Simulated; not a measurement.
# Charge state 0 of Na_Mg in Na2MgCl4 (Pbam), part 2 of 2

How does the lattice of Na2MgCl4 (Pbam) respond to Na_Mg at charge 0, and which states lie at the filling edge? The model is a cell of 42 host atoms with 1 Mg taken out and 1 Na put in.

Plane-wave PAW DFT, PBEsol; relaxation and single points of a defect supercell.

So far. Step 3 (Single point on the relaxed structure): Under PBEsol at one point at (¼, ¼, ¼), the highest filled state is spin up, spread over 22 of 42 atoms, and the lowest empty one, 0.10 eV above it, is spin down, spread over 17 of 42 atoms.

## (4) A twin run

The first relaxation is repeated from undisplaced atoms, with a change in its input.

File q0_M1.try0/input.yaml:

```yaml
crystal:
  lattice:
    - [6.87985061, 0.0, 0.0]
    - [0.0, 11.78917421, 0.0]
    - [0.0, 0.0, 11.37719258]
  atoms:
    - { symbol: Na, position: [0.08588898, 0.6808967, 0.16666667] }
    - { symbol: Na, position: [0.91411102, 0.3191033, 0.16666667] }
[... 2 atom lines left out ...]
    - { symbol: Mg, position: [0.5, 0.5, 0.0] }
[... 9 atom lines left out ...]
    - { symbol: Na, position: [0.08588898, 0.6808967, 0.5] }
    - { symbol: Na, position: [0.91411102, 0.3191033, 0.5] }
[... 2 atom lines left out ...]
    - { symbol: Mg, position: [0.5, 0.5, 0.33333333] }
[... 7 atom lines left out ...]
    - { symbol: Cl, position: [0.73629736, 0.54401789, 0.5] }
    - { symbol: Cl, position: [0.26370264, 0.45598211, 0.5] }
    - { symbol: Na, position: [0.08588898, 0.6808967, 0.83333333] }
[... 3 atom lines left out ...]
    - { symbol: Na, position: [0.5, 0.5, 0.66666667] }
[... 3 atom lines left out ...]
    - { symbol: Cl, position: [0.62053902, 0.30368962, 0.66666667] }
    - { symbol: Cl, position: [0.37946098, 0.69631038, 0.66666667] }
[... 2 atom lines left out ...]
    - { symbol: Cl, position: [0.73629736, 0.54401789, 0.83333333] }
    - { symbol: Cl, position: [0.26370264, 0.45598211, 0.83333333] }
  host:
    repeats: [1, 1, 3]
    atoms:
      - { symbol: Na, position: [0.08588898, 0.6808967, 0.5] }
      - { symbol: Na, position: [0.91411102, 0.3191033, 0.5] }
      # ... 12 more atoms of the perfect host
basis:
  ecutwfc: 420
  xc_grid: 2
hamiltonian:
  xc: pbesol
kpoints:
  mp_grid: { grid: [1, 1, 1], shift: [0.25, 0.25, 0.25] }
magnetization:
  spin_polarized: true
  initial_magnetization: 1
  spin_locking: { lock_magnetization: hard }
scf:
  occupations: { method: fermi_dirac, width: 0.01 }
  max_iter: 60
output:
  forces: true
  charged_corrections:
    epsilon: [2.7, 2.76, 2.77]
    static_epsilon: [6.43, 8.7, 6.62]
    defect_position: [0.5, 0.5, 0.666667]
relax:
  f_tol: 0.02
  max_steps: 40
  escape_saddle: false
```

Started as:

```sh
$ dft run input.yaml --threads 2 --pin off --max-ram 3768MiB --backend cpu --events-out ev --progress --plain --runs-dir out
```

Run time: 90 s. Hardware: 2 threads of Arm Neoverse V2, shared host; peak memory 1.8 GiB; 2.9 min of CPU time.

The change under test: symmetric start. Keys that steer the run, such as step limits, occupations and the start, can differ too, as the input shows.

Step by step:

```
step  energy less that of the first step (eV)  largest force component (eV/Å)
   1                                   0.0000                          0.9233
   2                                  -0.4148                          0.3191
   3                                  -0.4209                          0.3081
   4                                  -0.4897                          0.0360
   5                                  -0.4910                          0.0101
```

Forces are held to the 2 operations that the run works with; a distortion that breaks them can't arise in this run.

The atoms that moved most (Å):

```
atom      dx      dy      dz  length
Cl37   0.119  -0.201  -0.007   0.233
Cl38  -0.119   0.201   0.007   0.233
Cl27   0.064   0.047  -0.184   0.201
Cl42  -0.064  -0.047   0.184   0.201
Cl28  -0.066  -0.046  -0.179   0.196
Cl41   0.066   0.046   0.179   0.196
Na15  -0.006  -0.051  -0.025   0.057
Na30   0.006   0.051   0.025   0.057
```

With the change (symmetric start) the relaxation ends 0.000 eV above the first, level with it.

## (5) A faulty input

The same state is set up once more, with less care.

File q0_M1.try2/input.yaml:

```yaml
crystal:
  lattice:
    - [6.87985061, 0.0, 0.0]
    - [0.0, 11.78917421, 0.0]
    - [0.0, 0.0, 11.37719258]
  atoms:
    - { symbol: Na, position: [0.0824485, 0.67679242, 0.16717305] }
    - { symbol: Na, position: [0.91678754, 0.3228031, 0.16734141] }
[... 2 atom lines left out ...]
    - { symbol: Mg, position: [0.50025551, 0.49977859, 0.00202548] }
[... 9 atom lines left out ...]
    - { symbol: Na, position: [0.08485629, 0.67663191, 0.49848392] }
    - { symbol: Na, position: [0.91547788, 0.32228532, 0.49816916] }
[... 2 atom lines left out ...]
    - { symbol: Mg, position: [0.49934467, 0.49955179, 0.3325285] }
[... 7 atom lines left out ...]
    - { symbol: Cl, position: [0.74583998, 0.54734743, 0.4844164] }
    - { symbol: Cl, position: [0.25392749, 0.45173783, 0.48484148] }
[... 1 atom line left out ...]
    - { symbol: Na, position: [0.91443638, 0.32279631, 0.83617382] }
[... 2 atom lines left out ...]
    - { symbol: Na, position: [0.49973343, 0.49973586, 0.66733467] }
[... 3 atom lines left out ...]
    - { symbol: Cl, position: [0.63728312, 0.28618281, 0.6666245] }
    - { symbol: Cl, position: [0.36229105, 0.71321198, 0.66799946] }
[... 2 atom lines left out ...]
    - { symbol: Cl, position: [0.74603442, 0.54738786, 0.84984401] }
    - { symbol: Cl, position: [0.25416756, 0.45161003, 0.8501686] }
  host:
    repeats: [1, 1, 3]
    atoms:
      - { symbol: Na, position: [0.08588898, 0.6808967, 0.5] }
      - { symbol: Na, position: [0.91411102, 0.3191033, 0.5] }
      # ... 12 more atoms of the perfect host
basis:
  ecutwfc: "30 meV"
  xc_grid: 2
hamiltonian:
  xc: pbesol
kpoints:
  mp_grid: { grid: [1, 1, 1], shift: [0.25, 0.25, 0.25] }
magnetization:
  spin_polarized: true
  initial_magnetization: 1
  spin_locking: { lock_magnetization: hard }
scf:
  occupations: { method: fixed }
  max_iter: 75
output:
  forces: true
  eigenvalues: true
  charged_corrections:
    epsilon: [2.7, 2.76, 2.77]
    static_epsilon: [6.43, 8.7, 6.62]
    defect_position: [0.5, 0.5, 0.666667]
```

Elapsed: 0.09 s, on 2 threads; peak memory 0.09 GiB.

The input was rejected at the start.

The program's message: “Error: inconsistent input (basis.ecutwfc, kpoints): the smallest per-k basis holds n_pw = 0 plane waves (k-point 0, counted from 0 among those solved) but the deck needs at least 169 band(s) per chann …”

The fault put into the input: a cutoff in the wrong unit.

What was changed: basis.ecutwfc = "30 meV" (was 420).

From the caveats of place-levels on the PBEsol run of this state at one point at (¼, ¼, ¼), each cut to its opening words:

- charge 0 (1 μB): its alignment with the host at atomic sites is doubtful: the mean over the far sites moves by +0.0640 eV from their farther parts to their nearer, more than [...]
- charge 0 (1 μB): its displacements don't fall off away from the defect: farther atoms stand 0.021 Å off the host's places

## (6) Results

```json
{
  "charge": "0",
  "total moment": "1.00 μB, locked in the input",
  "energy gained in the first finished relaxation of this state as set up": "0.83 eV, from the randomly displaced start",
  "largest displacement from the ideal sites": "0.23 Å",
  "neighbours of Na33": "Cl 2.69, Cl 2.69, Cl 2.74, Cl 2.74, Cl 2.74, Cl 2.74 Å",
  "move of Na33 off its site": "0.00 Å",
  "highest filled state at the first k-point": "spin up, spread over 22 of 42 atoms",
  "lowest empty state at the first k-point": "0.10 eV above it, spin down, spread over 17 of 42 atoms",
  "largest moment in an atom's sphere": "0.11 μB on Cl37; 1 other comes within a tenth of that"
}
```

At charge 0 the cell relaxes by 0.83 eV from its start (a figure that depends in part on that start) in its first finished relaxation; after the last one (PBEsol) atoms stand up to 0.23 Å from the ideal sites; at the first k-point the highest filled state is spread over 22 of 42 atoms and the lowest empty one lies 0.10 eV above it. place-levels (PBEsol) holds charge 0 at 1 μB, and puts (0/−1) at 0.35 eV above the valence top, with a gap of 4.91 eV. The energy fell by 0.832 eV from the randomly displaced start; against the sites as typed, Cl37 ends farthest off, by 0.23 Å, once the mean shift is taken out. Under PBEsol the spin or a carrier reads as spread out; as far as it is, those hyperfine couplings shrink as the cell grows and aren't those of a centre alone. With the change (symmetric start) the relaxation ends 0.000 eV above the first, level with it. What this leaves open: one k-point off the zone centre stands for the whole zone; the images are only 6.9 Å apart; PBEsol makes the gap too small and tends to spread out bound carriers.

[Logs are printed without paths, hosts, clocks, repeated set-up lines and the standing remarks that a program may print on its own settings, such as how far it seeks lower states.]

[Hosts, paths, dates, database ids (printed as entryN), source tags and the programs' standing remarks are cut or masked in the printed files.]

[A defect's name tells the site on which it was built; relaxed atoms can leave that site.]

[For some hosts the program warned that the k-mesh of the response run may be too coarse for force constants and the static dielectric constant; such warnings are not shown here.]
